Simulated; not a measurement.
## hypothetical Gd3AlO: parallel and opposed starts

Aim: find out whether hypothetical Gd3AlO carries moments, and which collinear order costs least.

Method: LDA with U = 7.8 eV on Gd f; plane-wave spin-polarised DFT, collinear, default PAW files, relaxation of atoms and cell.

This is a report of a sequence of runs, with most program output left out.

In doubt: couplings from runs with rigid moments are approximate, which bears on exchange couplings and what follows from them.

### 1. Starting point

Symmetry: Pm-3m, No. 221, cubic system. The conventional cell has a = 4.971 Å, b = 4.971 Å, c = 4.971 Å, α = 90.00°, β = 90.00°, γ = 90.00°. Nearest to Gd lie 2 O at 2.49 Å. Al has 12 Gd at 3.51 Å nearest. O has 6 Gd at 2.49 Å nearest. invented: Eu3InO (Pm-3m) with Gd for Eu, Al for In. Farther neighbours and most contacts between anions are not listed.

### 2. A first, coarse relaxation

Cell and atoms are relaxed together, until forces and stress fall under their thresholds.

Contents of input.yaml:

```yaml
crystal:
  lattice:
    - [4.970645, 0.0, 0.0]
    - [0.0, 4.970645, 0.0]
    - [0.0, 0.0, 4.970645]
  atoms:
    - { symbol: Gd, position: [0.0, 0.5, 0.5], spin: 7.0 }
    - { symbol: Gd, position: [0.5, 0.5, 0.0], spin: 7.0 }
    - { symbol: Gd, position: [0.5, 0.0, 0.5], spin: 7.0 }
    - { symbol: Al, position: [0.0, 0.0, 0.0] }
    - { symbol: O, position: [0.5, 0.5, 0.5] }
magnetization:
  spin_polarized: true
kpoints:
  mp_grid: { grid: [6, 6, 6] }
hamiltonian:
  xc: lda
  hubbard: { sites: [{ species: Gd, l: f, u_eff: 7.8 }] }
scf:
  occupations: { method: fermi_dirac, width: 0.1 }
  lower_state_search: "off"
relax:
  adjacent_minimum: "off"
  f_tol: 0.05
  max_steps: 40
  cell: { stress_tol: 0.5 }
```

Run with:

```bash
> dft run input.yaml --threads 2 --pin off --max-ram 5120MiB --backend cpu --events-out ev --progress --plain --runs-dir out
```

The job ended after 43 s (2 threads of Arm Neoverse V1, shared host; peak memory 0.61 GiB; 77 s of CPU time).

Step by step:

| step | energy less that of the first step (eV) | largest force component (eV/Å) | pressure (GPa) | volume (Å³) |
| --- | --- | --- | --- | --- |
| 1 | 0.0000 | 0.0000 | -10.97 | 122.81 |
| 2 | -0.7560 | 0.0000 | -1.49 | 105.71 |
| 3 | -0.7661 | 0.0000 | 0.49 | 103.45 |
| 4* | -0.7553 | 0.0000 | 0.33 | 103.45 |

Relaxation steps marked * repeat the geometry before them on a plane-wave basis chosen anew for their cell, so energy and pressure can jump there.

The run keeps the 48 symmetry operations that it works with, so distortions that break them were not tested.

| conventional cell, symmetrised | before | after | change |
| --- | --- | --- | --- |
| a (Å) | 4.971 | 4.694 | -5.6 % |
| b (Å) | 4.971 | 4.694 | -5.6 % |
| c (Å) | 4.971 | 4.694 | -5.6 % |
| volume (Å³/atom) | 24.56 | 20.69 | -15.8 % |

The relaxation ends with a pressure of 0.33 GPa.

### 3. Relaxing the structure

This relaxation starts from the cell in which the run before ended, with a plane-wave basis chosen for that cell.

input.yaml, the sections that differ from step 2:

```yaml
crystal:
  lattice:
    - [4.69438793, 0.0, 0.0]
    - [0.0, 4.69438793, 0.0]
    - [0.0, 0.0, 4.69438793]
  atoms:
    - { symbol: Gd, position: [0.0, 0.5, 0.5], spin: 7.0 }
    - { symbol: Gd, position: [0.5, 0.5, 0.0], spin: 7.0 }
    - { symbol: Gd, position: [0.5, 0.0, 0.5], spin: 7.0 }
    - { symbol: Al, position: [0.0, 0.0, 0.0] }
    - { symbol: O, position: [0.5, 0.5, 0.5] }
kpoints:
  mp_grid: { grid: [8, 8, 8] }
relax:
  adjacent_minimum: "off"
  f_tol: 0.01
  max_steps: 60
  cell: {}
# magnetization, hamiltonian, scf: as in step 2
```

The job ended after 62 s (2 threads; peak memory 0.69 GiB; 1.9 min of CPU time).

The steps of the relaxation:

| step | energy less that of the first step (eV) | largest force component (eV/Å) | pressure (GPa) | volume (Å³) |
| --- | --- | --- | --- | --- |
| 1 | 0.0000 | 0.0000 | 0.35 | 103.45 |
| 2 | 0.0008 | 0.0000 | -0.31 | 104.16 |
| 3 | 0.0001 | 0.0000 | 0.00 | 103.82 |
| 4* | -0.0004 | 0.0000 | 0.01 | 103.82 |

Relaxation steps marked * repeat the geometry before them on a plane-wave basis chosen anew for their cell, so energy and pressure can jump there.

The run keeps the 48 symmetry operations that it works with, so distortions that break them were not tested.

| conventional cell, symmetrised | before | after | change |
| --- | --- | --- | --- |
| a (Å) | 4.694 | 4.700 | +0.1 % |
| b (Å) | 4.694 | 4.700 | +0.1 % |
| c (Å) | 4.694 | 4.700 | +0.1 % |
| volume (Å³/atom) | 20.69 | 20.76 | +0.4 % |

Final coordinates:

```xyz
5
Lattice="4.7000 0.0000 0.0000 0.0000 4.7000 0.0000 0.0000 0.0000 4.7000" Properties=species:S:1:pos:R:3 pbc="T T T"
Gd    0.0000    2.3500    2.3500
Gd    2.3500    2.3500    0.0000
Gd    2.3500    0.0000    2.3500
Al    0.0000    0.0000    0.0000
O     2.3500    2.3500    2.3500
```

The cell grew by 0.4 % in volume.

### 4. Run 1 (ferro +++)

The first start has every moment pointing the same way.

input.yaml, the sections that differ from step 3:

```yaml
crystal:
  lattice:
    - [4.70000142, 0.0, 0.0]
    - [0.0, 4.70000142, 0.0]
    - [0.0, 0.0, 4.70000142]
  atoms:
    - { symbol: Gd, position: [0.0, 0.5, 0.5], spin: 7.0 }
    - { symbol: Gd, position: [0.5, 0.5, 0.0], spin: 7.0 }
    - { symbol: Gd, position: [0.5, 0.0, 0.5], spin: 7.0 }
    - { symbol: Al, position: [0.0, 0.0, 0.0] }
    - { symbol: O, position: [0.5, 0.5, 0.5] }
checkpoint:
  write: ground.run
  compress: false
  write_wavefunctions: false
  write_every: 100000
output:
  write_density: true
  write_potential: true
  elf: true
  volumetric_format: npy
# magnetization, kpoints, hamiltonian, scf: as in step 3
# relax: removed
```

Wall time 35 s (2 threads); peak memory 0.64 GiB; 65 s of CPU time.

Site moment by atom:

| atom | site moment (μB) |
| --- | --- |
| Gd1 | 6.95 |
| Gd2 | 6.95 |
| Gd3 | 6.95 |
| Al4 | -0.10 |
| O5 | -0.03 |

The run ends ferromagnetic, with moments up to 6.95 μB.

Spin density in the ac plane at fractional y = 0.500, with atoms of Gd and O within 0.2 Å of it.

Ten even steps from '_' (0 e/Å³) to '@' (13 e/Å³), each cell a mean:
```
__________..++##--__________
____________....____________
____________________________
____________________________
____________________________
==::______________________--
@@==____________________..##
##--____________________..++
..________________________..
____________________________
____________________________
____________________________
____________--==::__________
__________..##@@==__________
```
Columns run along a (4.7 Å), rows up along c (4.7 Å). Atoms in or near the plane, at fractional coordinates: Gd at (0.00, 0.50), Gd at (0.50, 0.00), O at (0.50, 0.50).

Valence density in the ac plane at fractional y = 0.500, with atoms of Gd and O within 0.2 Å of it. It is the smooth field of the valence electrons, not physical close to the nuclei.

Ten even steps from '0' (0 e/Å³) to '9' (13 e/Å³), each cell a mean:
```
00000368510000
00000133200000
00000000000000
00000000000000
21000000000001
64100023100025
96200145300038
85100134200036
32000011000013
00000000000000
00000000000000
00000012100000
00000256410000
00000389620000
```
Columns run along a (4.7 Å), rows up along c (4.7 Å). Atoms in or near the plane, at fractional coordinates: Gd at (0.00, 0.50), Gd at (0.50, 0.00), O at (0.50, 0.50).

ELF in the ac plane at fractional y = 0.500, with atoms of Gd and O within 0.2 Å of it. It is the smooth field of the valence electrons, not physical close to the nuclei.

Ten even steps from '0' (0.09) to '9' (0.81), each cell a mean:
```
43106986993024
21103899961012
00000355420000
42000011100013
98401578740269
89813898971499
28924963881596
69823986971598
99602799850389
65200234310036
10000022100000
11002689840011
32105998982013
53116962894024
```
Columns run along a (4.7 Å), rows up along c (4.7 Å). Atoms in or near the plane, at fractional coordinates: Gd at (0.00, 0.50), Gd at (0.50, 0.00), O at (0.50, 0.50).

### 5. Start 2: antiferro q=(0,1/2,1/2) +−+−+−

Wavevectors q are in fractions of the reciprocal vectors of the first cell as typed.

Opposed moments come next; the k mesh has the same density, so that energies compare.

The cell is doubled to 10 atoms to hold this order.

input.yaml, the sections that differ from step 4:

```yaml
crystal:
  lattice:
    - [4.70000142, 0.0, 0.0]
    - [0.0, 9.40000284, 0.0]
    - [0.0, 4.70000142, 4.70000142]
  atoms:
    - { symbol: Gd, position: [0.0, 0.0, 0.5], spin: 7.0 }
    - { symbol: Gd, position: [0.0, 0.5, 0.5], spin: -7.0 }
    - { symbol: Gd, position: [0.5, 0.25, 0.0], spin: 7.0 }
    - { symbol: Gd, position: [0.5, 0.75, 0.0], spin: -7.0 }
    - { symbol: Gd, position: [0.5, 0.75, 0.5], spin: 7.0 }
    - { symbol: Gd, position: [0.5, 0.25, 0.5], spin: -7.0 }
    - { symbol: Al, position: [0.0, 0.0, 0.0] }
    - { symbol: Al, position: [0.0, 0.5, 0.0] }
    - { symbol: O, position: [0.5, 0.0, 0.5] }
    - { symbol: O, position: [0.5, 0.5, 0.5] }
kpoints:
  mp_grid: { grid: [8, 4, 8] }
# magnetization, hamiltonian, scf, checkpoint: as in step 4
# output: removed
```

It took 2.5 min on 2 threads; peak memory 2.1 GiB; 4.8 min of CPU time.

Site moment by atom:

| atom | site moment (μB) |
| --- | --- |
| Gd1 | 6.95 |
| Gd2 | -6.95 |
| Gd3 | 6.96 |
| Gd4 | -6.96 |
| Gd5 | 6.96 |
| Gd6 | -6.96 |
| Al7 | 0.00 |
| Al8 | 0.00 |
| O9 | -0.01 |
| O10 | 0.01 |

The run ends antiferromagnetic, with moments up to 6.96 μB, 2.47 meV an atom below the first run in free energy.

### 6. Start 3: antiferro q=(1/2,1/2,1/2) +−+−+−

The density is converged from the given moments; the state reached depends on that start.

The cell is doubled to 10 atoms to hold this order.

This run holds the same structure in another cell (a 4.700 → 9.400 Å, b 9.400 → 6.647 Å, α 45.0 → 60.0°, β 90.0 → 45.0°, γ 90.0 → 45.0°).

input.yaml, the sections that differ from step 5:

```yaml
crystal:
  lattice:
    - [9.40000284, 0.0, 0.0]
    - [4.70000142, 4.70000142, 0.0]
    - [4.70000142, 0.0, 4.70000142]
  atoms:
    - { symbol: Gd, position: [0.5, 0.5, 0.5], spin: 7.0 }
    - { symbol: Gd, position: [0.0, 0.5, 0.5], spin: -7.0 }
    - { symbol: Gd, position: [0.0, 0.5, 0.0], spin: 7.0 }
    - { symbol: Gd, position: [0.5, 0.5, 0.0], spin: -7.0 }
    - { symbol: Gd, position: [0.0, 0.0, 0.5], spin: 7.0 }
    - { symbol: Gd, position: [0.5, 0.0, 0.5], spin: -7.0 }
    - { symbol: Al, position: [0.0, 0.0, 0.0] }
    - { symbol: Al, position: [0.5, 0.0, 0.0] }
    - { symbol: O, position: [0.75, 0.5, 0.5] }
    - { symbol: O, position: [0.25, 0.5, 0.5] }
kpoints:
  mp_grid: { grid: [4, 8, 8] }
# magnetization, hamiltonian, scf, checkpoint: as in step 5
```

The job ended after 46 s (2 threads; peak memory 1.5 GiB; 92 s of CPU time).

Site moment by atom:

| atom | site moment (μB) |
| --- | --- |
| Gd1 | 6.96 |
| Gd2 | -6.96 |
| Gd3 | 6.96 |
| Gd4 | -6.96 |
| Gd5 | 6.96 |
| Gd6 | -6.96 |
| Al7 | 0.00 |
| Al8 | 0.00 |
| O9 | 0.00 |
| O10 | 0.00 |

The run ends antiferromagnetic, with moments up to 6.96 μB, 4.86 meV an atom below the first run in free energy.

### 7. Run 4 (antiferro q=(0,0,1/2) +−+−+−)

A self-consistent run from these starting moments shows which magnetic state they lead to.

This order needs a doubled cell of 10 atoms.

This run holds the same structure in another cell (a 9.400 → 4.700 Å, b 6.647 → 4.700 Å, c 6.647 → 9.400 Å, α 60.0 → 90.0°, β 45.0 → 90.0°, γ 45.0 → 90.0°).

input.yaml, the sections that differ from step 6:

```yaml
crystal:
  lattice:
    - [4.70000142, 0.0, 0.0]
    - [0.0, 4.70000142, 0.0]
    - [0.0, 0.0, 9.40000284]
  atoms:
    - { symbol: Gd, position: [0.0, 0.5, 0.25], spin: 7.0 }
    - { symbol: Gd, position: [0.0, 0.5, 0.75], spin: -7.0 }
    - { symbol: Gd, position: [0.5, 0.5, 0.0], spin: 7.0 }
    - { symbol: Gd, position: [0.5, 0.5, 0.5], spin: -7.0 }
    - { symbol: Gd, position: [0.5, 0.0, 0.25], spin: 7.0 }
    - { symbol: Gd, position: [0.5, 0.0, 0.75], spin: -7.0 }
    - { symbol: Al, position: [0.0, 0.0, 0.0] }
    - { symbol: Al, position: [0.0, 0.0, 0.5] }
    - { symbol: O, position: [0.5, 0.5, 0.25] }
    - { symbol: O, position: [0.5, 0.5, 0.75] }
kpoints:
  mp_grid: { grid: [8, 8, 4] }
# magnetization, hamiltonian, scf, checkpoint: as in step 6
```

The job ended after 2.2 min (2 threads; peak memory 1.6 GiB; 4.4 min of CPU time).

The run ends antiferromagnetic, with moments up to 6.96 μB, 2.22 meV an atom below the first run in free energy.

### 8. Energies of the orders

Lowest of the starts tried; no proof of the ground state. Ranking, by row:

| typed order | final state | order kept | energy over the lowest (meV an atom) | energy (meV a magnetic atom) | largest moment (μB) | net moment (μB a cell) | atoms |
| --- | --- | --- | --- | --- | --- | --- | --- |
| antiferro q=(1/2,1/2,1/2) +-+-+- | antiferromagnetic | yes | 0 | 0 | 6.96 | 0 | 10 |
| antiferro q=(0,1/2,1/2) +-+-+- | antiferromagnetic | yes | 2.384 | 3.973 | 6.958 | 0 | 10 |
| antiferro q=(0,0,1/2) +-+-+- | antiferromagnetic | yes | 2.634 | 4.39 | 6.96 | 0 | 10 |
| ferro +++ | ferromagnetic | yes | 4.857 | 8.095 | 6.951 | 21.78 | 5 |

### 9. Against a Heisenberg model

Couplings from a run on the lowest state (rigid moments), for some of the shells:

| pair | distance (Å) | mean J (meV) | range within the shell (meV) |
| --- | --- | --- | --- |
| Gd–Gd | 3.32 | 0.280 | 1.2 |
| Gd–Gd | 4.70 | -0.755 | 0.100 |
| Gd–Gd | 5.76 | 0.226 | 0.028 |
| Gd–Gd | 6.65 | -0.220 | 0.61 |
| Gd–Gd | 7.43 | 0.0229 | 0.0084 |

With E = −Σ J e·e over ordered pairs, summed pair by pair out to 8.14 Å, the orders cost (meV a magnetic atom):

| typed order | self-consistent | from the couplings |
| --- | --- | --- |
| antiferro q=(1/2,1/2,1/2) +-+-+- | 0.0 | 0.0 |
| antiferro q=(0,1/2,1/2) +-+-+- | 4.0 | 5.2 |
| antiferro q=(0,0,1/2) +-+-+- | 4.4 | 7.6 |
| ferro +++ | 8.1 | 10.1 |

### 10. Summary of results

- lowest state found: antiferromagnetic (typed antiferro q=(1/2,1/2,1/2) +−+−+−)
- largest site moment in that state: 6.96 μB
- net moment a cell in that state: 0 μB
- next state: antiferromagnetic, 3.97 meV a magnetic atom higher

Of the runs that finished, the antiferromagnetic state from the start «antiferro q=(1/2,1/2,1/2) +−+−+−» lies lowest, with moments up to 6.96 μB, 4.0 meV a magnetic atom below the next, another antiferromagnetic state. The moments on Gd change by no more than 1 % between the orders, so they keep their size. The couplings rank the orders as the self-consistent runs do; the largest miss is 3.22 meV, on an order at 4.39 meV. These are free energies at a smearing of 0.1 eV. Over both relaxations the volume changed by -15.5 %. The shortest Gd–Gd distance went from 3.51 to 3.32 Å.

Caveats: Only free energies at a smearing of 0.1 eV are compared; with states at the Fermi level the differences shift at zero width. Only the starts of this study were tried, which is no proof of the ground state: further patterns and wavevectors are not in the ranking. The program's own search for lower states was off in the run that this rests on. The 4f shell is half filled, so it carries no orbital moment to first order.

[Logs and program files are shortened in this print: banners, set-up blocks, solver, clock and traceback lines can be left out without a mark of their own.]

[Logs are printed without paths, hosts, clocks, repeated set-up lines and the standing remarks that a program may print on its own settings, such as how far it seeks lower states.]

[Hosts, paths, dates, database ids (printed as entryN), source tags and the programs' standing remarks are cut or masked in the printed files.]

[Where a cell is said to come from a database of computed structures, the database is the Materials Project.]
